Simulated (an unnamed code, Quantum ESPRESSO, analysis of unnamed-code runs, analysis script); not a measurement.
# Calculated records

## H_O in Na2CrO4 (Cmcm): levels and formation energies (Quantum ESPRESSO)

The cell holds 56 atoms: 16 Na, 8 Cr, 31 O and 1 H. Its edges and angles: a = 11.628 Å, b = 9.203 Å, c = 10.917 Å, α = 70.0°, β = 48.1°, γ = 61.9°. It derives from Na2CrO4 (space group Cmcm). Nearest the centre at fractional (0.531, 0.719, 0.510): H44 at 0.13 Å, Cr19 at 1.72 Å, O51 at 2.59 Å, O32 at 2.60 Å, O35 at 2.62 Å, Na10 at 2.64 Å, Na16 at 2.64 Å, Na3 at 2.86 Å. The cell carries charge +1.

```
method                                                                                                     : Quantum ESPRESSO plane-wave DFT, PBEsol, GBRV 1.5 PBEsol potentials; relaxation of all atoms of a defect supercell at fixed charge in a uniform background (and 2 further levels or steps)
program                                                                                                    : Quantum ESPRESSO 7.5 and analysis script
settings of one run                                                                                        : k points one point (1/4, 1/4, 1/4), cutoff 544.228 eV, 225 bands, valence O: 6.0, H: 1.0, Na: 9.0, Cr: 14.0 e, potential kinds O: us, H: us, Na: us, Cr: us, pp set GBRV 1.5 PBEsol, ecut scale 0.9, twin task dl-5265cb79c1f6d68c, cell from the host's, relaxed in a run of its own
cost                                                                                                       : 3 runs, 2.1 h in all on 2 MPI ranks of Arm Neoverse V1, shared host (the runs of this entry)
notes                                                                                                      : The cell carries charge +1 in a uniform background. The program’s warnings: negative rho. Of the steps between neighbouring charges, (0/−1) (3.16 eV) lies outside the gap. Where such a step puts a carrier into a host band, it costs more at these k-points than at the band edge (no band-filling term is applied), and its value means little; where the carrier stays bound, the too small gap or a large relaxation puts the step outside. Limits: one k-point off the zone centre stands for the whole zone; PBEsol makes the gap too small and tends to spread out bound carriers.
gap of the host                                                                                            : 2.80 eV
level (plus 1/0)                                                                                           : 2.12 eV above the valence top
formation energy at charge plus 1, Fermi level at the valence top, the exchanged atoms from their elements : 1.54 eV
formation energy at charge 0, Fermi level at the valence top, the exchanged atoms from their elements      : 3.67 eV
```

With Quantum ESPRESSO, H_O has (+1/0) at 2.12 eV above the valence top, in a gap of 2.80 eV (charges −1 to +1 were run). The largest correction, 0.146 eV at charge −1, is 0.222 eV from the point charge and -0.075 eV from the shift.

[Logs are printed without paths, hosts, clocks, repeated set-up lines and the standing remarks that a program may print on its own settings, such as how far it seeks lower states.]

[Hosts, paths, dates, database ids (printed as entryN), source tags and the programs' standing remarks are cut or masked in the printed files.]
